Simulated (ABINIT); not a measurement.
# WSe2 (P6_3/mmc): G0W0 with and without spin-orbit coupling, part 2 of 2

Is the spin-orbit change of the gap of WSe2 (P6_3/mmc) the same in DFT and in GW?

ABINIT 10.8.3; PBE and many-body steps on it, plane waves. Known limits of the many-body steps: not at the basis limit; screening head approximate; no spin-orbit coupling in some runs; coarse k mesh.

So far. Step 4 (Scalar-relativistic): The gap on the mesh goes from 1.33 eV to 1.90 eV, a correction of +0.57 eV. Step 5 (Empty states on the mesh, 3×3×1 mesh, 376 bands): On this mesh the gap is 1.204 eV.

The database entry behind the starting cell differs from later determinations by our own check (a about 0.2 % long), so it need not match the best structure at ambient conditions.

## (7) With spin-orbit coupling

This step: G0W0 on PBE with spin-orbit coupling, plane waves, norm-conserving pseudopotentials.

Contents of run.abi:

```
acell 3*1.0 Angstrom
rprim 
  3.290000000028 -0.000000000007 0.000000000000
  -1.645000000008 2.849223578479 0.000000000000
  0.000000000000 0.000000000000 12.970000000000
ntypat 2
znucl 74 34
natom 6
typat 1 1 2 2 2 2
xred 
  0.333333333333 0.666666666667 0.250000000000
  0.666666666667 0.333333333333 0.750000000000
  0.333333333333 0.666666666667 0.621000000000
  0.666666666667 0.333333333333 0.121000000000
  0.333333333333 0.666666666667 0.879000000000
  0.666666666667 0.333333333333 0.379000000000
pp_dirpath "pseudos"
pseudos "W.upf, Se.upf"
ecut 58
nspinor 2
ngkpt 3 3 1
nshiftk 1
shiftk 0 0 0
kptopt 1
chksymbreak 0
istwfk *1
occopt 1
irdwfk 1
optdriver 4
nband 342
gwcalctyp 0
ecutsigx 58
symsigma 0
nkptgw 2
kptgw 
  0.0000000000 0.0000000000 0.0000000000
  0.3333333333 0.3333333333 0.0000000000
bdgw 
  121 128
  121 128
ecuteps 4.4
irdscr 1
ppmodel 1
indata_prefix "in"
outdata_prefix "out"
tmpdata_prefix "tmp"
gwmem 10
```

Launch:

```console
> OMP_NUM_THREADS=1 mpirun -n 16 abinit run.abi > log
```

Numbers of over 12 decimals in the logs are rounded to 6 here.

What it wrote:

```text
.Version 10.8.3 of ABINIT. v10.8.2 released Aug 2026.

 Symmetries : space group P6_3/m m c (#194); Bravais hP (primitive hexag.)
[... echo of the input left out ...]
== DATASET  1 ==================================================================
-   mpi_nproc: 16, omp_nthreads: 1 (-1 if OMP is not activated)

--- !DatasetInfo
iteration_state: {dtset: 1, }
dimensions: {natom: 6, nkpt: 3, mband: 342, nsppol: 1, nspinor: 2, nspden: 1, mpw: 17365, }
cutoff_energies: {ecut:  58.0, pawecutdg:  -1.0, }
electrons: {nelect:   1.24000000E+02, charge:   0.00000000E+00, occopt:   1.00000000E+00, tsmear:   1.00000000E-02, }

 SIGMA: Calculation of the GW corrections

 Based on a program developped by R.W. Godby, V. Olevano, G. Onida, and L. Reining.
 Incorporated in ABINIT by V. Olevano, G.-M. Rignanese, and M. Torrent.
.Using double precision arithmetic ; gwpc =  8

[... cell and pseudopotentials left out ...]
--------------------------------------------------------------------------------

 ==== K-mesh for the wavefunctions ====
 Number of points in the irreducible wedge :     3
[... list of points left out ...]
 Together with 24 symmetry operations and time-reversal symmetry
 yields     9 points in the full Brillouin Zone.

 ==== Q-mesh for screening function ====
 Number of points in the irreducible wedge :     3
[... list of points left out ...]
 Together with 24 symmetry operations and time-reversal symmetry
 yields     9 points in the full Brillouin Zone.

 vcoul_init : cutoff-mode = AUXILIARY_FUNCTION
 q-points for optical limit:   1
     1)      0.000010    0.000020    0.000030
 setmesh: FFT mesh size selected  =    40x   40x  180
          total number of points  =       288000

 Number of electrons calculated from density =  124.0000; Expected =  124.0000
[...]
number of omega for Sigma on real axis              0
 max omega for Sigma on real axis  [eV]           0.00
 zcut for avoiding poles [eV]                     0.10

 EPSILON^-1 parameters (SCR file):
 dimension of the eps^-1 matrix on file            341
 dimension of the eps^-1 matrix used               341
 number of plane-waves for wavefunctions         17365
 number of bands                                   342
 number of q-points in IBZ                           3
 number of frequencies                               2
 number of real frequencies                          1
 number of imag frequencies                          1

 matrix elements of self-energy operator (all in [eV])

 Perturbative Calculation

--- !SelfEnergy_ee
iteration_state: {dtset: 1, }
kpoint     : [   0.000,    0.000,    0.000, ]
spin       : 1
KS_gap     :    2.408
QP_gap     :    2.880
Delta_QP_KS:    0.472
data: !SigmaeeData |
     Band     E0 <VxcDFT>   SigX SigC(E0)      Z dSigC/dE  Sig(E)    E-E0       E
      121   8.843 -14.622 -15.738   1.366   0.799  -0.252 -14.422   0.199   9.042
      122   8.843 -14.622 -15.738   1.366   0.799  -0.252 -14.422   0.199   9.042
      123   9.898 -15.991 -16.630   1.113   0.798  -0.253 -15.613   0.378  10.276
[...]
--- !SelfEnergy_ee
iteration_state: {dtset: 1, }
kpoint     : [   0.333,    0.333,    0.000, ]
spin       : 1
KS_gap     :    1.312
QP_gap     :    1.951
Delta_QP_KS:    0.639
data: !SigmaeeData |
     Band     E0 <VxcDFT>   SigX SigC(E0)      Z dSigC/dE  Sig(E)    E-E0       E
[...]
127  11.161 -16.254 -11.242  -3.827   0.794  -0.260 -15.314   0.941  12.102
      128  11.161 -16.254 -11.242  -3.827   0.794  -0.260 -15.314   0.941  12.102

== END DATASET(S) ==============================================================
================================================================================

 -outvars: echo values of variables after computation  --------
           etotal      0.0000000000E+00
            nband         342
             nkpt           3
          spgroup         194
 [... the other variables as echoed above ...]

 Calculation completed.
```

Wall time 58 s (16 MPI ranks of Arm Neoverse V2, shared host); peak memory 5.4 GiB; 15 min of CPU time.

This step gave:

| Item | Value |
| --- | --- |
| G0W0 gap on the points computed | 1.749 eV |
| starting gap on the mesh | 1.204 eV |
| k of the valence top | 0, 0, 0 |
| k of the conduction bottom | 0.3333, 0.3333, 0 |
| Z at the valence top | 0.798 |
| Z at the conduction bottom | 0.795 |
| least direct G0W0 gap on the computed points | 1.951 eV |

Against G0W0 in ABINIT (3×3×1 mesh, 171 bands, screening to 119.7 eV, Godby-Needs plasmon pole), the gap moves by −0.155 eV.

## (8) Side by side

Times are wall times on 16 MPI ranks of Arm Neoverse V2, shared host, good to a factor of about two. A run's time includes the screening step that it read.

```csv
run,mesh,bands,screening cutoff (eV),DFT gap (eV),gap on the mesh (eV),direct (eV),ε∞ used,time
scalar-relativistic,3×3×1,171,119.7,1.330,1.904,2.154,19.53,22 s
with spin-orbit coupling,3×3×1,342,119.7,1.204,1.749,1.951,21.20,2.7 min
```

## (9) What came out

| Item | Value |
| --- | --- |
| scalar-relativistic | 1.904 eV |
| with spin-orbit coupling | 1.749 eV |
| known limits | not at the basis limit; screening head approximate; no spin-orbit coupling in some runs; coarse k mesh |

**Reading.** With spin-orbit coupling: −0.155 eV against scalar-relativistic, −0.126 eV of it in the start. Bands and cutoff are finite, so the gap is not at the basis limit. The miss can reach some tenths of an eV and take either sign; the mesh is an error of its own. In the G0W0 runs levels were corrected at 2 k points alone, so a gap called «on the mesh» is the least over those, and an edge elsewhere would be missed. The 3×3×1 mesh is coarse for this cell, which bears on the long-range parts of exchange and screening. The long-wavelength limit of the screening leaves out the non-local commutator, which shifts ε∞.

[Paths, hosts, dates, memory and timing lines, banners, echoed tables and standing remarks are left out of the program output.]

[Logs are printed without paths, hosts, clocks, repeated set-up lines and the standing remarks that a program may print on its own settings, such as how far it seeks lower states.]

[Runs of the session that timed out or met a known fault of the program may be left out.]

[Hosts, paths, dates, database ids (printed as entryN), source tags and the programs' standing remarks are cut or masked in the printed files.]

[G0W0 gaps are taken among the corrected bands and points alone; a level outside them can change the order at an edge.]

[Where the unnamed code stands beside ABINIT at settings called matched, ABINIT's density can come from a denser mesh and the files from another edition; pairs whose starting gaps differed by over 0.03 eV were left out, so agreement reads better than it is.]
